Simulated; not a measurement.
**Predicting a coupling of MnS (Browneite) in F-43m, not its usual structure from a short series in isotropic strain**

How does one exchange coupling of MnS (Browneite) in F-43m, not its usual structure follow strain? One row of the series is withheld as a test of the fit.

Main program and level: unnamed code; PBEsol with U = 4 eV on Mn d; plane-wave spin-polarised DFT, collinear, PAW, exchange couplings from one run's states; PAW set soft_1.

### Step 1. Starting point

Symmetry: F-43m, No. 216, cubic system. The conventional cell has a = 5.600 Å, b = 5.600 Å, c = 5.600 Å, α = 90.00°, β = 90.00°, γ = 90.00°. Nearest to Mn lie 4 S at 2.42 Å. S has 4 Mn at 2.42 Å nearest. Farther neighbours and most contacts between anions are not listed.

### Step 2. The reference run

input.yaml reads:

```yaml
crystal:
  lattice:
    - [0.0, 2.8, 2.8]
    - [5.6, 0.0, 5.6]
    - [5.6, 2.8, 2.8]
  atoms:
    - { symbol: Mn, position: [0.0, 0.0, 0.0], spin: 4.3 }
    - { symbol: Mn, position: [0.0, 0.5, 0.0], spin: -4.3 }
    - { symbol: S, position: [0.25, 0.0, 0.25] }
    - { symbol: S, position: [0.25, 0.5, 0.25] }
magnetization:
  spin_polarized: true
kpoints:
  mp_grid: { grid: [8, 4, 8] }
  band_path:
    path:
      - [0.0, 0.0, 0.0]
      - [0.5, 0.5, 0.5]
      - [0.5, 0.0, 0.5]
      - [0.0, 0.0, 0.0]
      - [0.0, 0.5, 0.5]
      - [0.5, 1.0, 1.0]
      - [0.5, 0.5, 1.0]
    npoints: 11
hamiltonian:
  xc: pbesol
  hubbard:
    sites: [{ species: Mn, l: d, u_eff: 4.0, starting_ns: occupation_matrices }]
  pseudopotentials: { kind: paw, paw: { folder: soft_1 }, xc_functional: pbe }
scf:
  occupations: { method: fermi_dirac, width: 0.05 }
  lower_state_search: "off"
output:
  write_bands: true
  eigenstates:
    nscf_kmesh: { grid: [8, 4, 8] }
    top_band: c42
    exchange_couplings: { magnetic: [{ species: Mn }] }
checkpoint:
  read: ground.run
```

On the command line:

```sh
> dft run input.yaml --threads 4 --pin off --max-ram 8192MiB --backend cpu --events-out ev --progress --plain --runs-dir out
```

Numbers of over 12 decimals in the logs are rounded to 6 here.

Output:

```text
[...]
k-point 0 ↑: bands = [... 17 lower, 4.0684, 5.5643, 5.9324, 5.9324, 8.5952, 9.3922, 9.5614, 10.0233, ... 6 higher]
  k-point 1 ↑: bands = [... 17 lower, 4.1773, 5.2397, 5.6767, 5.9005, 9.1277, 9.6061, 9.7202, 10.0157, ... 6 higher]
  k-point 2 ↑: bands = [... 17 lower, 4.4321, 4.7031, 5.5150, 5.8379, 9.5819, 9.8156, 10.0030, 10.2885, ... 6 higher]
  k-point 38 ↓: bands = [... 17 lower, 3.6082, 3.8811, 3.8811, 4.2921, 9.2915, 9.2915, 9.8039, 10.1311, ... 6 higher]
Occupation matrices written to <dir>
[key lines of the parts left out:]
SCF converged after 13 iterations
Magnetization: 0.0000 μB (21.0000 up, 21.0000 down)
Free energy (F): -9507.419331 eV
Fermi energy:    7.332293 eV
```

The job ended after 91 s (4 threads of Arm Neoverse V2, shared host; peak memory 1.5 GiB).

The state is antiferromagnetic, the couplings are taken by the formula for constrained moments, and E = −Σ J_ij e_i·e_j over ordered pairs of unit vectors. The series follows the Mn–Mn pairs at 3.96 Å that are the strongest in this run (other pairs at that distance have -5.74 to -5.74 meV and are not followed). The other runs scale the cell and the atoms with it by 1 + ε, without relaxing, and converge the same order anew.

### Step 3. The series

| strain ε (%) | J (meV) | mean-field temperature (K) | largest moment (μB) | cheapest rotation on the mesh | gap |
| --- | --- | --- | --- | --- | --- |
| -4 | -11.45 | 356 | 4.10 | negative | open |
| -2 | -8.284 | 257 | 4.19 | negative | open |
| -1 | ? | ? | ? | ? | ? |
| 0 | -5.943 | 184 | 4.27 | negative | open |
| +1 | -5.044 | 156 | 4.31 | negative | open |
| +2 | -4.243 | 131 | 4.34 | negative | open |
| +4 | -2.965 | 91.3 | 4.41 | negative | open |

The cheapest rotation is the lowest energy of a small turn of the moments; a negative one marks a state that is not the lowest by its couplings. Wanted: J at strain ε = -1 %.

### Step 4. The fit

J is a net of several terms, and no law is assured; as a first guess try a power of the distance, |J| ∝ d^(−n), a straight line of ln|J| against ln(1 + ε): ln|J| = a + b ln(1 + ε), with n = −b.

| x = ln(1 + ε) | y = ln\|J\| | x − x̄ | y − ȳ | fit |
| --- | --- | --- | --- | --- |
| -0.04082 | 2.438 | -0.0421 | 0.691 | 2.456 |
| -0.02020 | 2.114 | -0.0215 | 0.367 | 2.109 |
| 0 | 1.782 | -0.00132 | 0.0347 | 1.770 |
| 0.009950 | 1.618 | 0.00863 | -0.129 | 1.603 |
| 0.01980 | 1.445 | 0.0185 | -0.302 | 1.437 |
| 0.03922 | 1.087 | 0.0379 | -0.661 | 1.111 |

With x̄ = 0.001325 and ȳ = 1.747, least squares gives b = Σ(x − x̄)(y − ȳ)/Σ(x − x̄)² = -16.80 and a = ȳ − b x̄ = 1.770. At x = -0.01005 the line gives y = 1.939, so J = -6.95 meV.

### Step 5. Results

| Item | Value |
| --- | --- |
| J predicted by the fit | -6.95 meV |
| J of the withheld run | -7.02 meV |
| mean-field temperature of the withheld run | 218 K |
| largest moment of the withheld run | 4.23 μB |
| its cheapest rotation and gap | negative, open |

**Reading.** The fit predicts -6.95 meV, and the withheld run gave -7.02 meV: a miss of 1.1 %. The line holds the rows used within 3 % of J. In 7 of the 7 runs the program gave no Tyablikov temperature (state not lowest). In every row the state is not the lowest by its own couplings, so another order may lie lower. Where the cheapest rotation is negative the state is not the lowest by its own couplings, or nearly so, and the mean-field temperature can be that of another order; the fit is made on J alone.

**Limits.** Computed site moments are counted inside spheres whose size follows the cell. Atoms were strained with the cell and not relaxed. Temperatures are mean-field values for classical spins, which lie above the model's own transition. Against total energies, these couplings put the other orders at 21 meV («antiferro q=(0,0,1/2) +−», self-consistent 23) and 91 meV («ferro +», self-consistent 100) a magnetic atom above «antiferro q=(0,1/2,1/2) +−» (free energies at a smearing of 0.05 eV; pairs out to 11.2 Å, the last 1 Å of which moves the sums by up to 0.012 meV; q in fractions of the reciprocal vectors of the smallest cell). The cell is a database entry; whether it is the phase that this substance takes at low temperature was not checked, so the results belong to this structure alone. The program's own search for lower states was off in the run that this rests on.

[Logs and program files are shortened in this print: banners, set-up blocks, solver, clock and traceback lines can be left out without a mark of their own.]

[Logs are printed without paths, hosts, clocks, repeated set-up lines and the standing remarks that a program may print on its own settings, such as how far it seeks lower states.]

[Hosts, paths, dates, database ids (printed as entryN), source tags and the programs' standing remarks are cut or masked in the printed files.]

[Where a cell is said to come from a database of computed structures, the database is the Materials Project.]
